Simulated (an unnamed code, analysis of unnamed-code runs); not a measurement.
# The substitutional impurity Te_Si in Si (Fd-3m) at charge +1, part 2 of 2

One charge state (+1) of a substitutional impurity in Si (Fd-3m), run in a cell of 64 host atoms with 1 Si taken out and 1 Te put in.

unnamed code; plane-wave PAW DFT, PBE; relaxation and single points of a defect supercell at fixed charge in a uniform background.

So far: Starting point; Relaxation, PBE.

### 3. Levels and charges at this geometry

Level of this step: plane-wave PAW DFT, PBE; single point of a charged defect supercell on the structure relaxed with PBE (unnamed code).

Defect states can disperse in a cell of this size, so the energy is taken again at a 2×2×2 shifted mesh, on the relaxed structure. This run also reports how far each state near the gap is spread, and the spin density at the nuclei.

The sampling is now a 2×2×2 shifted mesh.

qp1_M1.point/input.yaml reads:

```yaml
crystal:
  checkpoint: "../qp1_M1.relax_smeared.run"
  host: checkpoint
total_charge: 1
basis:
  ecutwfc: 420
  xc_grid: 2
hamiltonian:
  xc: pbe
kpoints:
  mp_grid: { grid: [2, 2, 2], shift: [0.5, 0.5, 0.5] }
magnetization:
  spin_polarized: true
  initial_magnetization: 1
  spin_locking: { lock_magnetization: hard }
scf:
  occupations: { method: fermi_dirac, width: 0.01 }
  max_iter: 80
output:
  forces: true
  eigenvalues: true
  charged_corrections:
    epsilon: 12.98
    static_epsilon: 12.98
    defect_position: [0.5, 0.5, 0.5]
  eigenstates: { localisation: true }
  populations: true
  efg: {}
checkpoint:
  read: "../qp1_M1.relax_smeared.run"
  write: "../qp1_M1.point.run"
  compress: false
  write_wavefunctions: false
  write_every: 100000
```

Started as:

```console
$ dft run input.yaml --threads 4 --pin off --max-ram 8478MiB --backend cpu --events-out ev --progress --plain --runs-dir out
```

Numbers of over 12 decimals in the logs are rounded to 6 here.

What it wrote:

```text
[...]
crystal.checkpoint: the structure is that of <dir>, a `relax` run, at its step 5: its result, under pbe at a charge of 1 e; 64 atoms read, 0 with a starting moment; crystal.structure_sha256 for this input is
Te: output.efg is read without spin–orbit coupling, which moves field gradients at and beside such atoms by some per cent and up to a factor of two; PAW files take it under magnetization.noncollinear and magnetization.spin_orbit
[...]
Crystal: 64 atoms, lattice volume = 1309.210 Å³
Basis set: ecut = 420 eV, 25677 PW (Γ), exchange–correlation on 150×150×150 points (8 copies of the dense FFT grid, shifted against one another)
Bands: 198, of which v1, the nominal top of the filled ones, is band 134 counted from 1 (133 counted from 0)
Symmetry: 1 space group operations
[...]
k-points: 4 of 8 (time reversal used)
[...]
Stability of the state it starts from, as read at its close in the collinear treatment: not read negative (Ritz values of 1 − χ₀K, real part plus size of imaginary part, from 1.0 to 1.2, by its mixing steps under no symmetry); [...]
Starting moments: Σ|m| = 1 μB on 64 of 64 sites; this step starts from the density that it was given
[...]
iter 1 solved again at ethr=5.79e-5 eV; its pass at ethr=3.10e-3 eV (dr2=1.55e-1 eV) is discarded
[...]
SCF iter   7: F=-47040.848456 eV  HF=-47040.848456 eV  |F-HF|=1.66e-8  |Δ(HF+E_count)|=   4.90e-7  Δρ=4.50e-7 (↑4.09e-7 ↓4.50e-7)  dr2=1.53e-8  dr2_m=1.18e-10  M=1.000 μB ∫|m|=1.063 μB  ethr=3.75e-11  ⟨swp⟩=15.9  Hψ=9807  notcnv=0
SCF 1 converged in 7 iterations: F = -47040.848456 eV  dr2 = 1.53e-8
[...]
SCF converged after 7 iterations
[...]
Magnetization: 1.0000 μB (134.0000 up, 133.0000 down)
Absolute magnetization: 1.0623 μB (∫|ρ↑−ρ↓|, with the PAW one-centre terms)
[...]
Per-site moments (μB) at R_I (Å): [(0.0019629, 0.978331), (0.0008998, 0.974089), (0.000899413, 0.974079), [... 61 left out ...]
Free energy (F): -47040.848456 eV
[...]
Internal energy: -47040.848456 eV  (E = F + TS)
E sigma→0 (E₀):  -47040.848456 eV
Fermi energy:    6.757994 (↑ 6.899448, ↓ 6.334671) eV
[...]
--- Forces (eV/Å), atoms counted from 1 ---
  atom   1  Si    -0.00045248     0.00031338     0.00133989
  atom   2  Si     0.03335425    -0.00898988    -0.00888893
  [... 9 atoms left out ...]
  atom  12  Si    -0.01843850    -0.01888889    -0.06140665
  [... 3 atoms left out ...]
  atom  16  Si     0.10117072     0.10039175    -0.10196300
  [... 2 atoms left out ...]
  atom  19  Si    -0.01832495    -0.06131582    -0.01859385
  [... 3 atoms left out ...]
  atom  23  Si     0.10169184    -0.10184025     0.10071252
  [... 10 atoms left out ...]
  atom  34  Si    -0.06217623    -0.01810283    -0.01872085
  [... 3 atoms left out ...]
  atom  38  Si    -0.10212037     0.10176688     0.10183327
  [... 3 atoms left out ...]
  atom  42  Si     0.06068472    -0.01810262     0.01827269
  [... 1 atom left out ...]
  atom  44  Si     0.01924033    -0.01884617     0.06206051
  [... 12 atoms left out ...]
  atom  57  Te     0.00136645     0.00131458     0.00162998
  [... 3 atoms left out ...]
  atom  61  Si    -0.10176516    -0.10190784    -0.10247852
  [... 3 atoms left out ...]
  max |Σ_I F_I| component: 1.10e-6 eV/Å
--- PAW observables at the nuclei: V_zz in 10²¹ V/m², potentials from the cell's mean, atoms counted from 1 ---
  [... 22 lines on atoms farther from the defect left out ...]
  atom  12  Si V_zz =    +0.825534   η = 0.3134   by run symmetry: allowed
            electrostatic potential = -1358.366011 V   contact ρ = 12810.738175 e/Å³   contact ρ_s (e/Å³): all electrons +0.012298, valence +0.012625
  [... 6 lines on atoms farther from the defect left out ...]
  atom  16  Si V_zz =    +7.700800   η = 0.0004   by run symmetry: allowed
[...]
atom  19  Si V_zz =    +0.827472   η = 0.3111   by run symmetry: allowed
[...]
atom  23  Si V_zz =    +7.702611   η = 0.0004   by run symmetry: allowed
[...]
atom  34  Si V_zz =    +0.827644   η = 0.3119   by run symmetry: allowed
[...]
atom  38  Si V_zz =    +7.704621   η = 0.0001   by run symmetry: allowed
[...]
atom  42  Si V_zz =    +0.829167   η = 0.3092   by run symmetry: allowed
[...]
atom  44  Si V_zz =    +0.827192   η = 0.3094   by run symmetry: allowed
[...]
atom  57  Te V_zz =    +0.009452   η = 0.7459   by run symmetry: allowed
[...]
atom  61  Si V_zz =    +7.703467   η = 0.0001   by run symmetry: allowed
[...]
--- Charged-cell corrections in eV (Makov–Payne, q = +1.000 e, ε = 12.980) ---
[...]
E_corr1          = +0.143863  (monopole, q²α_M/2εL)
[...]
--- Band table (eV; the first three rows and the last of 8) ---
[...]
[... further k-points left out ...]
--- Löwdin populations: 64 sites ---
  site symbol       q [e]    m [muB]
     0     Si      3.9578     0.0072
     1     Si      3.9482     0.0039
  [... 9 atoms left out ...]
    11     Si      3.9523     0.0027
  [... 3 atoms left out ...]
    15     Si      3.9333     0.0992
  [... 2 atoms left out ...]
    18     Si      3.9523     0.0027
  [... 3 atoms left out ...]
    22     Si      3.9333     0.0993
  [... 10 atoms left out ...]
    33     Si      3.9523     0.0027
  [... 3 atoms left out ...]
    37     Si      3.9333     0.0994
  [... 3 atoms left out ...]
    41     Si      3.9523     0.0027
  [... 1 atom left out ...]
    43     Si      3.9524     0.0027
  [... 12 atoms left out ...]
    56     Te     15.6171     0.0569
  [... 3 atoms left out ...]
    60     Si      3.9333     0.0993
  [... 3 atoms left out ...]
  spilling = 0.009261 (of n_electrons = 267.000000)
```

Wall time 3.2 min (4 threads of Arm Neoverse V2, shared host); peak memory 5.2 GiB.

Under PBE at a 2×2×2 shifted mesh the largest force component on this structure is 0.10 eV/Å, so it isn't at rest in these settings.

From eigenstates.tsv, first k-point; energies on the run's zero. The participation number counts the atoms that a state is spread over, of 64; bands count from 0.

```
spin  band  energy (eV)  occupation  participation  largest share on  share
down   127        5.071        1.00           61.6               Si8   0.02
down   128        5.382        1.00           52.9               Si1   0.04
down   129        5.382        1.00           52.9               Si1   0.04
down   130        5.410        1.00           53.3               Si9   0.03
down   131        5.853        1.00           63.0              Si33   0.02
down   132        5.853        1.00           63.0               Si9   0.02
down   133        6.809        0.00           34.2              Si16   0.07
down   134        7.119        0.00           62.9              Si16   0.02
down   135        7.119        0.00           62.9              Si38   0.02
down   136        7.380        0.00           51.8              Si61   0.05
down   137        7.481        0.00           58.2              Si16   0.04
  up   128        5.374        1.00           52.7               Si1   0.04
  up   129        5.374        1.00           52.7               Si1   0.04
  up   130        5.403        1.00           53.4               Si9   0.03
  up   131        5.845        1.00           63.0              Si33   0.02
  up   132        5.845        1.00           63.0               Si9   0.02
  up   133        6.706        1.00           30.7              Si38   0.08
  up   134        7.099        0.00           62.4              Te57   0.03
  up   135        7.099        0.00           62.4              Te57   0.03
  up   136        7.325        0.00           48.8              Si61   0.07
  up   137        7.439        0.00           55.2              Si38   0.05
  up   138        7.439        0.00           55.2              Te57   0.04
```

Under PBE at the first k-point of a 2×2×2 shifted mesh, the highest filled state is spin up, spread over 31 of 64 atoms, and the lowest empty one, 0.10 eV above it, is spin down, spread over 34 of 64 atoms.

Valence electrons by atom (Löwdin), nearest atoms first, with the excess over far atoms of the same element, which can also hold differences between inequivalent host sites (the log counts sites from 0):

```
atom  distance from the centre (Å)  electrons  excess
Te57                          0.00     15.617       -
Si16                          2.67      3.933  -0.018
Si38                          2.68      3.933  -0.018
Si23                          2.68      3.933  -0.018
Si61                          2.68      3.933  -0.018
Si12                          3.92      3.952   0.001
Si34                          3.92      3.952   0.001
Si42                          3.92      3.952   0.001
```

The atoms' spheres hold 0.28 of the 1 μB, none over 0.04 μB.

Contact couplings A = (2/3) μ0 ge μB gN μN ρs / (2S h), for each element's most abundant magnetic isotope:

| atom | isotope | distance from the centre (Å) | contact spin density (e/Å³) | A (MHz) |
| --- | --- | --- | --- | --- |
| Te57 | 125Te | 0.00 | 12.9 | -2710.6 |
| Si17 | 29Si | 7.73 | 0.422 | -55.6 |
| Si33 | 29Si | 7.73 | 0.422 | -55.6 |
| Si9 | 29Si | 7.73 | 0.422 | -55.6 |
| Si38 | 29Si | 2.68 | 0.221 | -29.1 |
| Si61 | 29Si | 2.68 | 0.221 | -29.1 |
| Si16 | 29Si | 2.67 | 0.221 | -29.1 |
| Si23 | 29Si | 2.68 | 0.221 | -29.1 |
| Si41 | 29Si | 5.47 | 0.136 | -17.9 |
| Si49 | 29Si | 5.47 | 0.136 | -17.9 |

### 4. A variation

The first relaxation is repeated from another random start, with a change in its input.

qp1_M1.try0/input.yaml reads:

```yaml
crystal:
  lattice:
    - [5.46982097, 0.0, 0.0]
    - [0.0, 5.46982097, 0.0]
    - [0.0, 0.0, 5.46982097]
  atoms:
    - { symbol: Si, position: [0.0, 0.0, 0.0] }
    - { symbol: Si, position: [0.0, 0.5, 0.5] }
    - { symbol: Si, position: [0.5, 0.0, 0.5] }
    - { symbol: Si, position: [0.5, 0.5, 0.0] }
    - { symbol: Si, position: [0.25, 0.25, 0.25] }
    - { symbol: Si, position: [0.25, 0.75, 0.75] }
    - { symbol: Si, position: [0.75, 0.25, 0.75] }
    - { symbol: Si, position: [0.75, 0.75, 0.25] }
  supercell: [2, 2, 2]
  defects: [{ substitution: { at: 56, symbol: Te } }]
total_charge: 1
basis:
  ecutwfc: 420
  xc_grid: 2
hamiltonian:
  xc: pbe
kpoints:
  mp_grid: { grid: [1, 1, 1] }
magnetization:
  spin_polarized: true
  initial_magnetization: 1
scf:
  occupations: { method: fermi_dirac, width: 0.01 }
  max_iter: 80
output:
  forces: true
  charged_corrections:
    epsilon: 12.98
    static_epsilon: 12.98
    defect_position: [0.5, 0.5, 0.5]
relax:
  f_tol: 0.01
  max_steps: 40
  random_displacement: { amplitude: 0.05, seed: 3070 }
```

What it wrote:

```text
[...]
Crystal: 64 atoms, lattice volume = 1309.210 Å³
Basis set: ecut = 420 eV, 25677 PW (Γ), exchange–correlation on 150×150×150 points (8 copies of the dense FFT grid, shifted against one another)
Bands: 198, of which v1, the nominal top of the filled ones, is band 134 counted from 1 (133 counted from 0)
Symmetry: 1 space group operations
k-points: 1
[...]
Starting moments: Σ|m| = 1 μB on 64 of 64 sites
[...]
SCF iter   1: F=—  HF=-47039.020051 eV  |F-HF|=—  |Δ(HF+E_count)|=         —  Δρ=2.39e-2 (↑2.36e-2 ↓2.39e-2)  dr2=3.14e1  dr2_m=3.38e-3  M=1.000 μB ∫|m|=1.001 μB  β_m=1.00  ethr=3.10e-3  ⟨swp⟩=7.0  Hψ=1950  notcnv=0  defer=38
[...]
SCF iter   7: F=—  HF=-47032.010326 eV  |F-HF|=—  |Δ(HF+E_count)|=   2.86e-2  Δρ=2.17e-4 (↑2.17e-4 ↓1.89e-4)  dr2=1.89e-3  dr2_m=2.46e-4  M=0.997 μB ∫|m|=1.136 μB  β_m=0.30  ethr=7.81e-6  ⟨swp⟩=3.0  Hψ=622  notcnv=0  defer=98
[...]
spin-set hold released at iteration 7 (site moments contracting): the magnetisation degrees of freedom join the quasi-Newton model from the next iteration; the mixer history was flushed
SCF iter   8: F=—  HF=-47032.010642 eV  |F-HF|=—  |Δ(HF+E_count)|=   3.16e-4  Δρ=1.66e-4 (↑1.66e-4 ↓1.45e-4)  dr2=8.65e-4  dr2_m=1.47e-4  M=0.998 μB ∫|m|=1.143 μB  β_m=0.65  ethr=7.07e-7  ⟨swp⟩=1.5  Hψ=397  notcnv=0  defer=98
[...]
SCF iter  12: F=-47032.012693 eV  HF=-47032.012693 eV  |F-HF|=1.59e-9  |Δ(HF+E_count)|=   2.61e-7  Δρ=9.03e-7 (↑9.03e-7 ↓6.57e-7)  dr2=6.14e-8  dr2_m=2.46e-9  M=0.999 μB ∫|m|=1.172 μB  ethr=1.46e-10  ⟨swp⟩=3.5  Hψ=929  notcnv=0
SCF 1 converged in 12 iterations: F = -47032.012693 eV  dr2 = 6.14e-8
[...]
relax step   1: F+E_penalty+E_count = -47032.01269298 eV  Δ(F+E_penalty+E_count) = +0.000e0 eV  max|allowed force component| = 2.622e0 eV/Å  Δτ_max = 0.0000 Å  (12 SCF iters, dr2 threshold 2.50e-6 eV, accepted)
[...]
relax step   2: F+E_penalty+E_count = -47034.30618694 eV  Δ(F+E_penalty+E_count) = -2.293e0 eV  max|allowed force component| = 9.254e-1 eV/Å  Δτ_max = 0.1949 Å  (6 SCF iters, dr2 threshold 1.00e-4 eV, accepted)
[...]
relax step   5: F+E_penalty+E_count = -47034.62635978 eV  Δ(F+E_penalty+E_count) = -9.372e-4 eV  max|allowed force component| = 1.685e-3 eV/Å  Δτ_max = 0.0095 Å  (6 SCF iters, accepted)
NSCF: frozen V_eff on 1 k-points
[...]
SCF converged after 6 iterations
Magnetization: 0.9997 μB (133.9998 up, 133.0002 down)
Absolute magnetization: 1.1848 μB (∫|ρ↑−ρ↓|, with the PAW one-centre terms)
[...]
Per-site moments (μB) at R_I (Å): [(0.000549139, 0.978332), (0.000514946, 0.974065), (0.000516797, 0.974079), [... 61 left out ...]
Free energy (F): -47034.626360 eV
[...]
Internal energy: -47034.626327 eV  (E = F + TS)
E sigma→0 (E₀):  -47034.626344 eV
Entropy (-TS):   -0.000033 eV (-0.001 meV/atom)
Fermi energy:    6.421673 eV
[...]
--- Forces (eV/Å), atoms counted from 1 ---
  atom   1  Si     0.00157501    -0.00030759     0.00015320
  atom   2  Si     0.00106999    -0.00008081     0.00049510
  [... 9 atoms left out ...]
  atom  12  Si    -0.00020231     0.00017100     0.00003700
  [... 3 atoms left out ...]
  atom  16  Si     0.00028258    -0.00005212     0.00026833
  [... 2 atoms left out ...]
  atom  19  Si    -0.00002047    -0.00035499    -0.00049129
  [... 3 atoms left out ...]
  atom  23  Si    -0.00009201     0.00046982     0.00026889
  [... 4 atoms left out ...]
  atom  28  Si    -0.00026961    -0.00000598     0.00012772
  [... 9 atoms left out ...]
  atom  38  Si    -0.00016586     0.00030127    -0.00094483
  [... 3 atoms left out ...]
  atom  42  Si     0.00091172    -0.00069753     0.00005826
  [... 1 atom left out ...]
  atom  44  Si     0.00013206    -0.00082226    -0.00022999
  [... 12 atoms left out ...]
  atom  57  Te     0.00115118    -0.00063247    -0.00041121
[...]
atom  61  Si    -0.00020084     0.00091068     0.00018258
[...]
max |Σ_I F_I| component: 1.06e-5 eV/Å
--- Charged-cell corrections in eV (Makov–Payne, q = +1.000 e, ε = 12.980) ---
[...]
E_corr1          = +0.143863  (monopole, q²α_M/2εL)
[...]
--- Band table (eV) ---
[...]
--- The result so far, ahead of a search for a lower minimum behind the relaxation; the run's own can be another ---
--- Relaxed structure (5 steps of the walk, 5 accepted, 0 SCFs on fresh bases) ---
  F+E_penalty+E_count = -47034.62635978 eV   max|allowed force component| = 1.685e-3 eV/Å
  atoms:
    - { symbol: Si, position: [0.000676, 9.399165655453538e-5, -0.000560] }
    - { symbol: Si, position: [0.000530, 0.249871, 0.249196] }
[...]
- { symbol: Si, position: [0.247331, 0.246740, 0.497531] }
[...]
- { symbol: Si, position: [0.359343, 0.358765, 0.640765] }
[...]
- { symbol: Si, position: [0.247315, 0.498203, 0.246089] }
[...]
- { symbol: Si, position: [0.359354, 0.641439, 0.358081] }
[...]
- { symbol: Si, position: [0.247335, 0.753447, 0.501324] }
[...]
- { symbol: Si, position: [0.642004, 0.358771, 0.358141] }
    [... 3 atoms left out ...]
    - { symbol: Si, position: [0.502578, 0.246752, 0.752785] }
    [... 1 atom left out ...]
    - { symbol: Si, position: [0.754049, 0.246738, 0.501338] }
    [... 12 atoms left out ...]
    - { symbol: Te, position: [0.500641, 0.500104, 0.499432] }
    [... 3 atoms left out ...]
    - { symbol: Si, position: [0.642012, 0.641395, 0.640733] }
    [... 67 atoms left out ...]
```

Wall time 96 s (4 threads); peak memory 1.7 GiB.

The change under test: free moment. Keys that steer the run, such as step limits, occupations and the start, can differ too, as the input shows.

Relaxation path:

```
step  energy less that of the first step (eV)  largest force component (eV/Å)
   1                                   0.0000                          2.6220
   2                                  -2.2935                          0.9254
   3                                  -2.6068                          0.0832
   4                                  -2.6127                          0.0205
   5                                  -2.6137                          0.0017
```

The atoms that moved most (Å, from the sites as typed, ahead of the random displacement, the mean shift of all atoms taken out):

```
atom      dx      dy      dz  length
Si23  -0.179   0.179  -0.179   0.310
Si16  -0.179  -0.179   0.179   0.310
Si38   0.178  -0.179  -0.178   0.309
Si61   0.179   0.178   0.178   0.309
Si50   0.021   0.037  -0.037   0.056
Si27  -0.037   0.021   0.037   0.056
Si44   0.037  -0.037   0.021   0.056
Si12  -0.037  -0.037  -0.021   0.056
```

With the change (free moment) the relaxation ends 0.000 eV below the first, level with it.

From the caveats of place-levels on the PBE run of this state at a 2×2×2 shifted mesh, each cut to its opening words:

- charge +1 (1 μB): how wide its charge is, is not read beside other atoms or cores, and a band state would take no correction

The relaxation ends 41 meV an atom lower than the displaced start, with a largest force component of 0.0017 eV/Å.

### 5. Outcome

```
charge                                                                 : +1
total moment                                                           : 1.00 μB, locked in the input
energy gained in the first finished relaxation of this state as set up : 2.60 eV, from the randomly displaced start
largest displacement from the ideal sites                              : 0.31 Å
neighbours of Te57                                                     : Si 2.68, Si 2.68, Si 2.68, Si 2.68, Si 3.92, Si 3.92, Si 3.92, Si 3.92, Si 3.92, Si 3.92, Si 3.92, Si 3.92, Si 3.92, Si 3.92 Å
move of Te57 off its site                                              : 0.00 Å
highest filled state at the first k-point                              : spin up, spread over 31 of 64 atoms
lowest empty state at the first k-point                                : 0.10 eV above it, spin down, spread over 34 of 64 atoms
```

**Reading.** At charge +1 the cell relaxes by 2.60 eV from its start (a figure that depends in part on that start) in its first finished relaxation; after the last one (PBE) atoms stand up to 0.31 Å from the ideal sites; at the first k-point the highest filled state is spread over 31 of 64 atoms and the lowest empty one lies 0.10 eV above it. place-levels (PBE) holds charge +1 at 1 μB, and puts (+1/0) at 0.49 eV above the valence top, with a gap of 0.61 eV. The energy fell by 2.601 eV from the randomly displaced start; against the sites as typed, Si38 ends farthest off, by 0.31 Å, once the mean shift is taken out. Against a neutral run at the same places, place-levels reads the difference in charge as wide (3.20 Å where it is widest against the cell, wide from 1.89 Å); the carrier so read can be that of either run. Under PBE the spin or a carrier reads as spread out; as far as it is, those hyperfine couplings shrink as the cell grows and aren't those of a centre alone. With the change (free moment) the relaxation ends 0.000 eV below the first, level with it. Keep in mind: PBE makes the gap too small and tends to spread out bound carriers; spin–orbit coupling, which can matter with heavy atoms, is left out; force components of up to 0.10 eV/Å remain in a run at the final settings.

[Logs are printed without paths, hosts, clocks, repeated set-up lines and the standing remarks that a program may print on its own settings, such as how far it seeks lower states.]

[Hosts, paths, dates, database ids (printed as entryN), source tags and the programs' standing remarks are cut or masked in the printed files.]

[A defect's name tells the site on which it was built; relaxed atoms can leave that site.]

[For some hosts the program warned that the k-mesh of the response run may be too coarse for force constants and the static dielectric constant; such warnings are not shown here.]
